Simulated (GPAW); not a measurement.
## I K ELNES/XANES of I (C2/m) from DFT

What does one-electron theory with a core hole give for the I K edge of I (C2/m)?

Main program and level: GPAW 26.7.0; X-ray absorption from dipole matrix elements to empty bands, plane-wave PAW LDA.

Most raw output is cut from this account.

This is not the structure that I takes at ambient pressure and room temperature (space group No. 64); it is a model or a phase of other conditions.

## 1. The structure

It takes space group C2/m (No. 12, monoclinic). The conventional cell has a = 5.077 Å, b = 7.413 Å, c = 2.880 Å, α = 90.00°, β = 124.24°, γ = 90.00°. Nearest to I lie 2 I at 2.88 Å.

Coordinates:

```cif
data_structure
_symmetry_space_group_name_H-M 'P 1'
_symmetry_Int_Tables_number 1
_cell_length_a 4.4925
_cell_length_b 4.4925
_cell_length_c 2.8804
_cell_angle_alpha 108.539
_cell_angle_beta 108.539
_cell_angle_gamma 111.192
_cell_volume 44.81
loop_
_atom_site_label
_atom_site_type_symbol
_atom_site_fract_x
_atom_site_fract_y
_atom_site_fract_z
_atom_site_occupancy
I1 I 0.50000 0.50000 0.50000 1
```

## 2. The field without a hole

A plain self-consistent run shows whether there is a gap, which decides the set-up of the core-hole run.

scf.py reads:

```python
import numpy as np
from ase import Atoms
from ase.parallel import parprint, paropen
from gpaw import GPAW, PW, FermiDirac, Mixer, MixerDif, setup_paths
from gpaw.test import gen
setup_paths.insert(0, '.')
gen('I', name='nch1s', xcname='LDA', corehole=(1, 0, 0), write_xml=True)
from gpaw.mpi import world
world.barrier()

atoms = Atoms('I',
    cell=[[2.53834658, -3.70662494, 0],
     [2.53834658, 3.70662494, 0],
     [-1.62087484, 0, 2.3810978]],
    scaled_positions=[[0.5, 0.5, 0.5]],
    pbc=True)
atoms.calc = calc = GPAW(legacy_gpaw=True, mode=PW(430), xc='LDA', setups={0: 'nch1s'},
    kpts={'size': (7, 7, 10), 'gamma': True}, occupations=FermiDirac(0.05),
    charge=0, mixer=Mixer(0.1, 5, 50), maxiter=150,
    convergence={'density': 0.0001}, txt='scf.txt')
energy = atoms.get_potential_energy() + calc.get_reference_energy()
ef = calc.get_fermi_level()
out = dict(energy=energy, fermi=ef, forces=atoms.get_forces().tolist())
parprint(f'all-electron energy {energy:.4f} eV, Fermi level {ef:.4f} eV')
ev = np.array([[calc.get_eigenvalues(k, s) for k in range(len(calc.get_ibz_k_points()))] for s in range(calc.get_number_of_spins())])
out['homo'], out['lumo'], out['counts'] = ev[ev < ef].max(), ev[ev > ef].min(), sorted(set((ev < ef).sum((0, 2)).tolist()))
out['filled'] = (ev[:, 0] < ef).sum(1).tolist()
import json
with paropen('out.json', 'w') as f:
    json.dump(out, f)
```

Command:

```console
$ OMP_NUM_THREADS=1 mpirun -n 4 gpaw python scf.py
```

It took 4.6 s on 4 MPI ranks of Arm Neoverse V2, shared host; peak memory 0.15 GiB; 18 s of CPU time.

The mesh shows no gap, so the system is treated as a metal and the core electron is put at the Fermi level (neutral cell).

## 3. Spectrum without a core hole, I atom 1

Without a hole the spectrum is the empty density of states of the right symmetry on the absorber, weighted by matrix elements. It needs only the small cell and serves as the baseline. The data set with a hole of occupation 0 only carries the core orbital.

The absorber has 2 I at 2.88 Å (linear, site symmetry 2/m).

xas.py reads:

```python
import numpy as np
from ase import Atoms
from ase.parallel import parprint, paropen
from gpaw import GPAW, PW, FermiDirac, Mixer, MixerDif, setup_paths
from gpaw.test import gen
setup_paths.insert(0, '.')
gen('I', name='nch1s', xcname='LDA', corehole=(1, 0, 0), write_xml=True)
from gpaw.mpi import world
world.barrier()

atoms = Atoms('I',
    cell=[[2.53834658, -3.70662494, 0],
     [2.53834658, 3.70662494, 0],
     [-1.62087484, 0, 2.3810978]],
    scaled_positions=[[0.5, 0.5, 0.5]],
    pbc=True)
atoms.calc = calc = GPAW(legacy_gpaw=True, mode=PW(430), xc='LDA', setups={0: 'nch1s'},
    kpts={'size': (9, 9, 14), 'gamma': True}, occupations=FermiDirac(0.1),
    charge=0, mixer=Mixer(0.1, 5, 50), maxiter=150,
    convergence={'density': 0.0001}, txt='scf.txt')
energy = atoms.get_potential_energy() + calc.get_reference_energy()
ef = calc.get_fermi_level()
out = dict(energy=energy, fermi=ef, forces=atoms.get_forces().tolist())
parprint(f'all-electron energy {energy:.4f} eV, Fermi level {ef:.4f} eV')
ev = np.array([[calc.get_eigenvalues(k, s) for k in range(len(calc.get_ibz_k_points()))] for s in range(calc.get_number_of_spins())])
out['homo'], out['lumo'], out['counts'] = ev[ev < ef].max(), ev[ev > ef].min(), sorted(set((ev < ef).sum((0, 2)).tolist()))
out['filled'] = (ev[:, 0] < ef).sum(1).tolist()

from ase.units import Ha
from gpaw.xas import dipole_matrix_elements
nb = int(calc.get_number_of_electrons() / 2) + 30
top = nb
nscf = calc.fixed_density(kpts={'size': (5, 5, 8), 'gamma': True},
    convergence={'eigenstates': 1.0}, txt='nscf.txt')
nscf.diagonalize_full_hamiltonian(nbands=nb)
cell = atoms.cell.array
ops = [cell.T @ U.T @ np.linalg.inv(cell.T) for U in nscf.wfs.kd.symmetry.op_scc]
E = np.arange(-25, 34, 0.1)
fwhm = np.interp(E, [4, 25], [10.6, 10.6])
Y, X, zero, highest = 0, 0, 1e9, 1e9
for spin in range(nscf.get_number_of_spins()):
    wfs = nscf.wfs
    A = dipole_matrix_elements(wfs.setups[0])
    eps = np.zeros((wfs.kd.nibzkpts, nb))
    d = np.zeros((3, A.shape[1], wfs.kd.nibzkpts, nb), complex)
    for kpt in wfs.kpt_u:
        if kpt.s == spin and 0 in kpt.P_ani:
            eps[kpt.k] = kpt.eps_n * Ha
            d[:, :, kpt.k] = (kpt.weight * wfs.nspins / 2) ** 0.5 * np.inner(A, kpt.P_ani[0])
    world.sum(eps)
    world.sum(d)
    T = np.einsum('amkn,bmkn->abkn', d, d.conj()).real
    T = sum(np.einsum('ai,ijkn,bj->abkn', R, T, R) for R in ops) / len(ops)
    empty = eps > ef
    zero, highest = min(zero, eps[empty].min()), min(highest, eps[:, top - 1].min())
    lines = [(eps, T, empty)] if spin == 0 else lines + [(eps, T, empty)]
for eps, T, empty in lines:
    f = np.einsum('aakn->akn', T).reshape(3, -1)
    x = eps.ravel() - zero
    w = np.interp(x, E, fwhm) / 2.35482
    g = np.exp(-0.5 * ((E[:, None] - x) / w) ** 2) / (w * (2 * np.pi) ** 0.5)
    Y = Y + (f * empty.ravel()) @ g.T
    X = X + (f * ~empty.ravel()) @ g.T
out.update(E=E.round(2).tolist(), xas=Y.tolist(), xes=X.tolist(), zero=zero, valid=highest - zero, nk=len(eps), nb=nb)
for i in range(0, len(E), 10):
    parprint(f'{E[i]:7.2f}', *(f'{v:10.3e}' for v in Y[:, i]))
import json
with paropen('out.json', 'w') as f:
    json.dump(out, f)
```

Command:

```console
$ OMP_NUM_THREADS=1 mpirun -n 4 gpaw python xas.py
```

Elapsed: 31 s, on 4 MPI ranks; peak memory 0.27 GiB; 2.1 min of CPU time.

The I K spectrum, I atom 1, no core hole (energy from the lowest empty level; intensity scaled to a mean of 1 over the first 20 eV; polarised curves are means over the symmetry-equivalent atoms):

| E (eV) | isotropic | ε ∥ x | ε ∥ y | ε ∥ z |
| --- | --- | --- | --- | --- |
| -2.0 | 0.43 | 0.50 | 0.06 | 0.71 |
| -1.4 | 0.48 | 0.56 | 0.08 | 0.81 |
| -0.8 | 0.54 | 0.62 | 0.11 | 0.90 |
| -0.2 | 0.60 | 0.68 | 0.14 | 0.98 |
| 0.4 | 0.66 | 0.73 | 0.17 | 1.06 |
| 1.0 | 0.71 | 0.78 | 0.22 | 1.13 |
| 1.6 | 0.76 | 0.83 | 0.26 | 1.19 |
| 2.2 | 0.80 | 0.87 | 0.31 | 1.23 |
| 2.8 | 0.84 | 0.90 | 0.37 | 1.26 |
| 3.4 | 0.88 | 0.93 | 0.43 | 1.27 |
| 4.0 | 0.90 | 0.95 | 0.49 | 1.27 |
| 4.6 | 0.93 | 0.96 | 0.56 | 1.26 |
| 5.2 | 0.95 | 0.98 | 0.62 | 1.24 |
| 5.8 | 0.96 | 0.99 | 0.69 | 1.21 |
| 6.4 | 0.97 | 0.99 | 0.75 | 1.17 |
| 7.0 | 0.98 | 1.00 | 0.80 | 1.14 |
| 7.6 | 0.99 | 1.00 | 0.86 | 1.10 |
| 8.2 | 0.99 | 1.01 | 0.90 | 1.07 |
| 8.8 | 1.00 | 1.02 | 0.94 | 1.04 |
| 9.4 | 1.01 | 1.02 | 0.98 | 1.02 |
| 10.0 | 1.01 | 1.03 | 1.01 | 1.01 |
| 10.6 | 1.02 | 1.04 | 1.03 | 1.00 |
| 11.2 | 1.03 | 1.04 | 1.05 | 1.00 |
| 11.8 | 1.04 | 1.05 | 1.06 | 1.00 |
| 12.4 | 1.05 | 1.06 | 1.08 | 1.01 |
| 13.0 | 1.06 | 1.08 | 1.09 | 1.03 |
| 13.6 | 1.07 | 1.09 | 1.10 | 1.04 |
| 14.2 | 1.09 | 1.10 | 1.11 | 1.06 |
| 14.8 | 1.10 | 1.11 | 1.12 | 1.08 |
| 15.4 | 1.11 | 1.12 | 1.13 | 1.09 |
| 16.0 | 1.12 | 1.13 | 1.14 | 1.11 |
| 16.6 | 1.13 | 1.13 | 1.15 | 1.12 |
| 17.2 | 1.15 | 1.14 | 1.16 | 1.13 |
| 17.8 | 1.16 | 1.15 | 1.17 | 1.14 |
| 18.4 | 1.16 | 1.16 | 1.18 | 1.15 |
| 19.0 | 1.17 | 1.16 | 1.20 | 1.16 |
| 19.6 | 1.18 | 1.17 | 1.21 | 1.17 |
| 20.2 | 1.19 | 1.18 | 1.22 | 1.17 |
| 20.8 | 1.20 | 1.18 | 1.22 | 1.18 |
| 21.4 | 1.20 | 1.19 | 1.23 | 1.19 |
| 22.0 | 1.21 | 1.19 | 1.23 | 1.19 |
| 22.6 | 1.21 | 1.20 | 1.23 | 1.20 |
| 23.2 | 1.22 | 1.20 | 1.23 | 1.21 |
| 23.8 | 1.22 | 1.21 | 1.23 | 1.22 |
| 24.4 | 1.22 | 1.21 | 1.23 | 1.22 |
| 25.0 | 1.22 | 1.22 | 1.22 | 1.23 |
| 25.6 | 1.22 | 1.22 | 1.21 | 1.24 |
| 26.2 | 1.22 | 1.22 | 1.20 | 1.24 |
| 26.8 | 1.22 | 1.22 | 1.19 | 1.25 |
| 27.4 | 1.22 | 1.22 | 1.18 | 1.25 |
| 28.0 | 1.21 | 1.22 | 1.17 | 1.25 |
| 28.6 | 1.21 | 1.22 | 1.16 | 1.25 |
| 29.2 | 1.20 | 1.21 | 1.15 | 1.24 |
| 29.8 | 1.19 | 1.21 | 1.14 | 1.24 |
| 30.4 | 1.18 | 1.20 | 1.13 | 1.23 |
| 31.0 | 1.17 | 1.18 | 1.12 | 1.21 |
| 31.6 | 1.16 | 1.17 | 1.11 | 1.19 |

Main maxima below 29 eV (height): 25.6 eV (1.22). A K edge sees empty p states on the absorber.

The same matrix elements for filled bands give the I K emission of I atom 1 (ground-state approximation; energy from the lowest empty level, largest value 1):

| E (eV) | emission |
| --- | --- |
| -24.00 | 0.00 |
| -23.25 | 0.00 |
| -22.50 | 0.00 |
| -21.75 | 0.00 |
| -21.00 | 0.00 |
| -20.25 | 0.00 |
| -19.50 | 0.00 |
| -18.75 | 0.00 |
| -18.00 | 0.01 |
| -17.25 | 0.01 |
| -16.50 | 0.01 |
| -15.75 | 0.02 |
| -15.00 | 0.03 |
| -14.25 | 0.04 |
| -13.50 | 0.06 |
| -12.75 | 0.08 |
| -12.00 | 0.11 |
| -11.25 | 0.15 |
| -10.50 | 0.19 |
| -9.75 | 0.25 |
| -9.00 | 0.32 |
| -8.25 | 0.40 |
| -7.50 | 0.49 |
| -6.75 | 0.59 |
| -6.00 | 0.68 |
| -5.25 | 0.77 |
| -4.50 | 0.85 |
| -3.75 | 0.92 |
| -3.00 | 0.97 |
| -2.25 | 1.00 |
| -1.50 | 1.00 |
| -0.75 | 0.97 |
| 0.00 | 0.93 |
| 0.75 | 0.86 |
| 1.50 | 0.78 |
| 2.25 | 0.68 |
| 3.00 | 0.59 |

Emission maxima: -1.8 eV (1.00).

## 4. Reference energy of the supercell

The photon energy needs a difference of total energies, so the cell and mesh of the coming hole run are first run without a hole.

scf.py: that of step 2 with these lines changed.

```diff
@@ -10,10 +10,16 @@
 
-atoms = Atoms('I',
-    cell=[[2.53834658, -3.70662494, 0],
-     [2.53834658, 3.70662494, 0],
-     [-1.62087484, 0, 2.3810978]],
-    scaled_positions=[[0.5, 0.5, 0.5]],
+atoms = Atoms('I7',
+    cell=[[0.21406865, 0, 7.14329339],
+     [0, -7.41324987, 0],
+     [5.9941649, 3.70662494, 2.3810978]],
+    scaled_positions=[[0.07142857, 0.14285714, 0.28571429],
+     [0.35714286, 0.71428571, 0.42857143],
+     [0.21428571, 0.42857143, 0.85714286],
+     [0.64285714, 0.28571429, 0.57142857],
+     [0.5, 0, 0],
+     [0.92857143, 0.85714286, 0.71428571],
+     [0.78571429, 0.57142857, 0.14285714]],
     pbc=True)
 atoms.calc = calc = GPAW(legacy_gpaw=True, mode=PW(430), xc='LDA', setups={0: 'nch1s'},
-    kpts={'size': (7, 7, 10), 'gamma': True}, occupations=FermiDirac(0.05),
+    kpts={'size': (3, 3, 3), 'gamma': True}, occupations=FermiDirac(0.1),
     charge=0, mixer=Mixer(0.1, 5, 50), maxiter=150,
```

Command:

```console
$ OMP_NUM_THREADS=1 mpirun -n 4 gpaw python scf.py
```

Elapsed: 11 s, on 4 MPI ranks; peak memory 0.24 GiB; 44 s of CPU time.

Reference energy: -1353697.219 eV with the cores included.

## 5. Spectrum with XCH, I atom 1

The holes are 7.1 Å apart. In GPAW the data set carries the hole's charge, so charge=0 means a charged cell and charge=-1 a neutral one. The excited electron is kept in the cell, where it fills the lowest empty states and screens the hole. After the field has converged, empty bands are computed with the density fixed and the dipole matrix elements are summed.

xas.py: that of step 3 with these lines changed.

```diff
@@ -6,3 +6,3 @@
 setup_paths.insert(0, '.')
-gen('I', name='nch1s', xcname='LDA', corehole=(1, 0, 0), write_xml=True)
+gen('I', name='fch1s', xcname='LDA', corehole=(1, 0, 1), write_xml=True)
 from gpaw.mpi import world
@@ -10,11 +10,17 @@
 
-atoms = Atoms('I',
-    cell=[[2.53834658, -3.70662494, 0],
-     [2.53834658, 3.70662494, 0],
-     [-1.62087484, 0, 2.3810978]],
-    scaled_positions=[[0.5, 0.5, 0.5]],
+atoms = Atoms('I7',
+    cell=[[0.21406865, 0, 7.14329339],
+     [0, -7.41324987, 0],
+     [5.9941649, 3.70662494, 2.3810978]],
+    scaled_positions=[[0.07142857, 0.14285714, 0.28571429],
+     [0.35714286, 0.71428571, 0.42857143],
+     [0.21428571, 0.42857143, 0.85714286],
+     [0.64285714, 0.28571429, 0.57142857],
+     [0.5, 0, 0],
+     [0.92857143, 0.85714286, 0.71428571],
+     [0.78571429, 0.57142857, 0.14285714]],
     pbc=True)
-atoms.calc = calc = GPAW(legacy_gpaw=True, mode=PW(430), xc='LDA', setups={0: 'nch1s'},
-    kpts={'size': (9, 9, 14), 'gamma': True}, occupations=FermiDirac(0.1),
-    charge=0, mixer=Mixer(0.1, 5, 50), maxiter=150,
+atoms.calc = calc = GPAW(legacy_gpaw=True, mode=PW(430), xc='LDA', setups={0: 'fch1s'},
+    kpts={'size': (3, 3, 3), 'gamma': True}, occupations=FermiDirac(0.1),
+    charge=-1, mixer=Mixer(0.1, 5, 50), maxiter=150,
     convergence={'density': 0.0001}, txt='scf.txt')
@@ -30,10 +36,9 @@
 from gpaw.xas import dipole_matrix_elements
-nb = int(calc.get_number_of_electrons() / 2) + 30
-top = nb
-nscf = calc.fixed_density(kpts={'size': (5, 5, 8), 'gamma': True},
-    convergence={'eigenstates': 1.0}, txt='nscf.txt')
-nscf.diagonalize_full_hamiltonian(nbands=nb)
+nb = int(calc.get_number_of_electrons() / 2) + 189
+top, nb = nb, nb + 8 + nb // 12
+nscf = calc.fixed_density(kpts={'size': (3, 3, 3), 'gamma': True}, nbands=nb,
+    convergence={'bands': top, 'eigenstates': 1e-5}, maxiter=60, txt='nscf.txt')
 cell = atoms.cell.array
 ops = [cell.T @ U.T @ np.linalg.inv(cell.T) for U in nscf.wfs.kd.symmetry.op_scc]
-E = np.arange(-25, 34, 0.1)
+E = np.arange(-6, 34, 0.1)
 fwhm = np.interp(E, [4, 25], [10.6, 10.6])
```

Command:

```console
$ OMP_NUM_THREADS=1 mpirun -n 4 gpaw python xas.py
```

It took 2.9 min on 4 MPI ranks; peak memory 0.42 GiB.

The I K spectrum, I atom 1, excited-electron core hole (neutral cell) (energy from the lowest empty level; intensity scaled to a mean of 1 over the first 20 eV; polarised curves are means over the symmetry-equivalent atoms):

```
E (eV)  isotropic  ε ∥ x  ε ∥ y  ε ∥ z
 -2.00       0.30   0.30   0.08   0.51
 -1.25       0.35   0.35   0.11   0.60
 -0.50       0.41   0.41   0.15   0.67
  0.25       0.47   0.46   0.20   0.75
  1.00       0.53   0.52   0.25   0.81
  1.75       0.59   0.58   0.32   0.86
  2.50       0.64   0.63   0.39   0.90
  3.25       0.69   0.69   0.47   0.92
  4.00       0.74   0.74   0.56   0.94
  4.75       0.79   0.78   0.64   0.94
  5.50       0.83   0.83   0.73   0.94
  6.25       0.87   0.87   0.81   0.94
  7.00       0.91   0.91   0.88   0.94
  7.75       0.95   0.95   0.95   0.94
  8.50       0.98   0.99   1.00   0.95
  9.25       1.01   1.02   1.05   0.96
 10.00       1.04   1.05   1.09   0.98
 10.75       1.07   1.09   1.12   1.01
 11.50       1.10   1.12   1.15   1.05
 12.25       1.13   1.14   1.17   1.08
 13.00       1.16   1.17   1.19   1.12
 13.75       1.19   1.19   1.21   1.16
 14.50       1.21   1.22   1.23   1.19
 15.25       1.24   1.24   1.25   1.22
 16.00       1.26   1.25   1.27   1.25
 16.75       1.28   1.27   1.29   1.27
 17.50       1.29   1.28   1.31   1.29
 18.25       1.31   1.30   1.33   1.30
 19.00       1.32   1.31   1.34   1.31
 19.75       1.33   1.32   1.36   1.32
 20.50       1.34   1.33   1.37   1.33
 21.25       1.35   1.33   1.37   1.34
 22.00       1.35   1.34   1.37   1.35
 22.75       1.36   1.35   1.37   1.36
 23.50       1.36   1.35   1.36   1.37
 24.25       1.36   1.36   1.35   1.38
 25.00       1.36   1.36   1.34   1.39
 25.75       1.36   1.37   1.32   1.39
 26.50       1.36   1.37   1.31   1.40
 27.25       1.35   1.36   1.29   1.39
 28.00       1.34   1.36   1.28   1.39
 28.75       1.33   1.35   1.27   1.38
 29.50       1.32   1.34   1.26   1.37
 30.25       1.31   1.33   1.25   1.35
 31.00       1.30   1.31   1.24   1.33
 31.75       1.28   1.29   1.24   1.31
```

Main maxima below 29 eV (height): 24.4 eV (1.36). 

## 6. What the core hole does

Both curves are counted from their own zero, so only the shift of weight within the empty states shows.

```csv
E (eV),no hole,XCH
-2.0,0.43,0.30
-1.0,0.52,0.37
0.0,0.62,0.45
1.0,0.71,0.53
2.0,0.79,0.60
3.0,0.85,0.68
4.0,0.90,0.74
5.0,0.94,0.80
6.0,0.96,0.86
7.0,0.98,0.91
8.0,0.99,0.96
9.0,1.00,1.00
10.0,1.01,1.04
11.0,1.03,1.08
12.0,1.04,1.12
13.0,1.06,1.16
14.0,1.08,1.20
15.0,1.10,1.23
16.0,1.12,1.26
17.0,1.14,1.28
18.0,1.16,1.30
19.0,1.17,1.32
20.0,1.19,1.33
21.0,1.20,1.35
22.0,1.21,1.35
23.0,1.21,1.36
24.0,1.22,1.36
25.0,1.22,1.36
26.0,1.22,1.36
27.0,1.22,1.35
28.0,1.21,1.34
29.0,1.20,1.33
30.0,1.19,1.31
31.0,1.17,1.30
32.0,1.15,1.27
```

With each curve scaled to its own mean, the area from −2 to 6 eV with the hole is 4.8 against 6.0, and the centre of weight from −1 to 20 eV moves by +0.8 eV (first and strongest maxima below 20 eV: no clear maximum without the hole, no clear maximum with it): the near-edge weight falls against the higher-lying part.

## 7. Runs not followed above

These runs aren't followed: redraws of a spectrum that repeat one shown, runs with a planted fault or a state judged unsound, or a program's part that gave no sound spectrum.

| program | step | status | elapsed |
| --- | --- | --- | --- |
| GPAW | spectrum with XCH | converged | 2.9 min |

## 8. Summary of results

| Property | Result |
| --- | --- |
| absorber and edge | I K, atom 1 of the ground-state input (counted from 1) |
| surroundings | 2 I at 2.88 Å (linear, site symmetry 2/m) |
| highest intensity below 24 eV | 23.8 eV above the zero, height 1.36 |

The I K edge of atom 1, with 2 I at 2.88 Å (linear, site symmetry 2/m), has its main maxima at 24.4 eV (1.36) above the zero (Gaussian full width 10.6 eV). With each curve scaled to its own mean, the area from −2 to 6 eV with the hole is 4.8 against 6.0, and the centre of weight from −1 to 20 eV moves by +0.8 eV (first and strongest maxima below 20 eV: no clear maximum without the hole, no clear maximum with it): the near-edge weight falls against the higher-lying part. At the I K edge of atom 1 polarisation matters most near 0.8 eV, where the curves differ by 0.6 on this scale. 1 further run of this session is left out of this account as redundant. The script folds with a Gaussian, whereas the core hole's own line is a Lorentzian, so the onset is too steep and the first peak too high. The primitive cell holds an odd number of electrons, so a spin-paired run has to come out metallic; that is right for a metal, but some such compounds are magnetic or distorted insulators. Lifetime broadening is put in by hand, and intensities beyond about 20 eV depend on it and on the partial waves. The structure is a computed Materials Project entry and may be a hypothetical form.

[Logs are printed without paths, hosts, clocks, repeated set-up lines and the standing remarks that a program may print on its own settings, such as how far it seeks lower states.]

[Hosts, paths, dates, database ids (printed as entryN), source tags and the programs' standing remarks are cut or masked in the printed files.]

[Lists of maxima count a maximum above −3 eV only where it reaches 4 % of the highest in the window and stands out from its surroundings by 2 % of it (1.5 % where it reaches 55 %); shoulders and weaker maxima are passed over, and of the rest the first, up to two pre-edge ones and the few strongest are named.]
